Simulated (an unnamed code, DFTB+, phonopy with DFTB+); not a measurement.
# AgI (Iodargyrite): cheap methods against DFT phonons, part 4 of 4

What does a cheap method lose on the vibrations of AgI (Iodargyrite)?

unnamed code; DFT PBE, scalar-relativistic, plane waves, PAW (first level; the others are named where they enter).

So far, highest frequency (cm⁻¹): step 5 (reference phonons by linear response, PBE) 111; step 8 (from forces to phonons, DFTB+ GFN1-xTB) 149; step 12 (force constants by phonopy, DFTB+ GFN1-xTB (own cell)) 155.

The database entry behind the starting cell is an old determination (1935), so it need not match the best structure at ambient conditions.

## 14. Relaxing the atoms, DFTB+ GFN2-xTB

The cell is kept, and the atoms are brought to rest at this level, so that the force constants belong to its own geometry. Extended tight binding keeps a minimal basis and fitted matrix elements, to save cost against DFT; its parameters were fitted to molecules.

This step: GFN2-xTB tight binding, periodic (DFTB+ 25.1).

relax.py reads:

```python
import os
import numpy as np
from ase.io import read, write
from ase.units import Rydberg
from ase.calculators.dftb import Dftb
from ase.constraints import FixSymmetry
from ase.optimize import BFGS

def calculator(label):
    return Dftb(label=label, directory=label, kpts={'size': (6, 6, 4), 'gamma': True}, Hamiltonian_='xTB', Hamiltonian_Method='GFN2-xTB', Hamiltonian_SCCTolerance=1e-8, Hamiltonian_MaxSCCIterations=200, Hamiltonian_Filling='Fermi { Temperature [K] = 300 }', Hamiltonian_Mixer='Broyden { MixingParameter = 0.1 }')

atoms = read('POSCAR')
atoms.set_constraint(FixSymmetry(atoms))
atoms.calc = calculator('relax')
opt = BFGS(atoms, trajectory='relax.traj')
if not opt.run(fmax=0.002, steps=60):
    raise RuntimeError('relaxation not converged')
print('cell', atoms.cell.cellpar().round(4), 'volume per atom', round(atoms.get_volume() / len(atoms), 4))
atoms.set_constraint()
if not os.environ.get('OMPI_COMM_WORLD_RANK', '0').strip('0'):
    write('POSCAR_relaxed', atoms, format='vasp', direct=True, parallel=False)
```

POSCAR reads:

```
Ag I 
 1.0000000000000000
     4.6851566863820659   -0.0000000000288631    0.0000000000000000
    -2.3425783431660370    4.0574647111318223   -0.0000000000000000
     0.0000000000000000    0.0000000000000000    7.6631060958659116
 Ag  I  
   2   2
Direct
  0.6666666666666667  0.3333333333333333  0.6276225898763033
  0.3333333333333335  0.6666666666666667  0.1276225898763033
  0.6666666666666667  0.3333333333333333  0.0023774101236967
  0.3333333333333335  0.6666666666666667  0.5023774101236966
```

Launch:

```bash
$ OMP_NUM_THREADS=2 python relax.py
```

What it wrote:

```text
[clock times left out]
Step          Energy          fmax
BFGS:    0     -427.719056        0.020004
BFGS:    1     -427.719075        0.018149
BFGS:    2     -427.719144        0.000225
cell [  4.6852   4.6852   7.6631  90.      90.     120.    ] volume per atom 36.4186
```

No atom moved by 0.005 Å in the relaxation.

Numbers from this step:

```yaml
volume_per_atom: 36.42 Å³
```

The free energy falls by 0.0 meV an atom, and the optimiser's largest gradient ends at 2.2e-4 eV/Å.

## 15. Displaced cells, DFTB+ GFN2-xTB

forces.py reads:

```python
import os
import numpy as np
from ase.io import read, write
from ase.units import Rydberg
from ase.calculators.dftb import Dftb
from glob import glob

def calculator(label):
    return Dftb(label=label, directory=label, kpts={'size': (2, 2, 2), 'gamma': True}, Hamiltonian_='xTB', Hamiltonian_Method='GFN2-xTB', Hamiltonian_SCCTolerance=1e-8, Hamiltonian_MaxSCCIterations=200, Hamiltonian_Filling='Fermi { Temperature [K] = 300 }', Hamiltonian_Mixer='Broyden { MixingParameter = 0.1 }')

forces = []
for name in sorted(glob('POSCAR-*')):
    atoms = read(name, format='vasp')
    atoms.calc = calculator(name.replace('POSCAR', 'disp'))
    forces.append(atoms.get_forces())
    print(name, 'energy', round(atoms.get_potential_energy(), 6), 'eV  largest force', round(float(abs(forces[-1]).max()), 5), 'eV/A', flush=True)
np.save('forces.npy', np.array(forces))
```

POSCAR reads:

```
Ag I 
 1.0000000000000000
     4.6851566867724026    0.0000000000000000    0.0000000000000000
    -2.3425783183862010    4.0574647258891892    0.0000000000000000
     0.0000000000000000    0.0000000000000000    7.6631061000000003
 Ag  I  
   2   2
Direct
  0.6666666666666665  0.3333333333333333  0.6280247999999999
  0.3333333333333333  0.6666666666666666  0.1280248000000000
  0.6666666666666665  0.3333333333333333  0.0019752000000000
  0.3333333333333333  0.6666666666666666  0.5019752000000000
```

displace.py reads:

```python
import phonopy
from phonopy.interface.calculator import read_crystal_structure, write_supercells_with_displacements
cell, info = read_crystal_structure('POSCAR', interface_mode='vasp')
ph = phonopy.Phonopy(cell, supercell_matrix=[3, 3, 2], primitive_matrix='P')
ph.generate_displacements(distance=0.01)
write_supercells_with_displacements('vasp', ph.supercell, ph.supercells_with_displacements)
ph.save('phonopy_disp.yaml')
print(len(ph.supercells_with_displacements), 'displaced supercells of', len(ph.supercell), 'atoms')
```

Launch:

```bash
$ python displace.py
$ OMP_NUM_THREADS=2 python forces.py
```

What it wrote:

```text
POSCAR-001 energy -7698.952816 eV  largest force 0.03132 eV/A
POSCAR-002 energy -7698.952891 eV  largest force 0.02441 eV/A
POSCAR-003 energy -7698.952799 eV  largest force 0.035 eV/A
```

The run was cut off at its time limit.

The time allotted to this level ran out, so this level gives no phonons.

## 16. All levels side by side

Results are set side by side.

The reference's highest value is that of its solved modes. Ladder, by row:

| level | volume (Å³/atom) | highest (cm⁻¹) | mean of the real modes (cm⁻¹) | deepest imaginary point, path included (cm⁻¹; 0: none) | zero-point energy (eV/cell) | CPU time (s) |
| --- | --- | --- | --- | --- | --- | --- |
| unnamed-code PBE | 36.42 | 111 | 70.6 | 0 | 0.05254 | 1052 |
| DFTB+ GFN1-xTB | 36.42 | 148.9 | 100 | 0 | 0.07433 | – |
| DFTB+ GFN1-xTB (own cell) | 35.79 | 155 | 102.5 | 0 | 0.0762 | – |

The highest mode spans 111.0 to 155.0 cm⁻¹ over the rows.

## 17. Summary of results

* space group after relaxation: P6_3mc
* volume per atom: 36.4 Å³
* gap on the k-mesh: 1.37 eV
* highest optical zone-centre mode (no LO-TO term) (first level): 109.1 cm⁻¹
* lowest mode on the q mesh (acoustic ones at the zone centre apart) (first level): 17.1 cm⁻¹
* zero-point energy per atom (first level): 13.1 meV
* heat capacity at 300 K (first level): 24.6 J/(mol atoms K)
* highest frequency, unnamed-code PBE: 111 cm⁻¹
* highest frequency, DFTB+ GFN1-xTB: 148.9 cm⁻¹
* highest frequency, DFTB+ GFN1-xTB (own cell): 155 cm⁻¹

**Reading.** In the first level's cell, DFTB+ GFN1-xTB misses unnamed-code PBE by 30 % of its highest frequency (root mean square). Each in its own relaxed cell, DFTB+ GFN1-xTB misses unnamed-code PBE by 33 % of its highest frequency (root mean square). With unnamed-code PBE, AgI (Iodargyrite) is stable on the wavevectors solved, and its spectrum reaches 111 cm⁻¹. The unnamed code's log warns that its response is not converged in the k mesh. Where modes are paired by rank, a crossing of modes can hide larger changes than these shares show. No phonons were obtained from DFTB+ GFN2-xTB. No LO-TO term was added to the displaced-cell results, so polar modes near Γ lack their splitting. Fitted and semiempirical models are trusted only near the systems that they were fitted to. These are harmonic frequencies at zero temperature: anharmonic shifts and linewidths and thermal expansion are left out. Spin-orbit coupling is left out, which can matter for the heavy elements here. The unnamed code's log warns that force constants on this k mesh are to be taken as unconverged.

[Host names and launcher messages were left out of these logs when they were recorded.]

[Logs are printed without paths, hosts, clocks, repeated set-up lines and the standing remarks that a program may print on its own settings, such as how far it seeks lower states.]

[Hosts, paths, dates, database ids (printed as entryN), source tags and the programs' standing remarks are cut or masked in the printed files.]
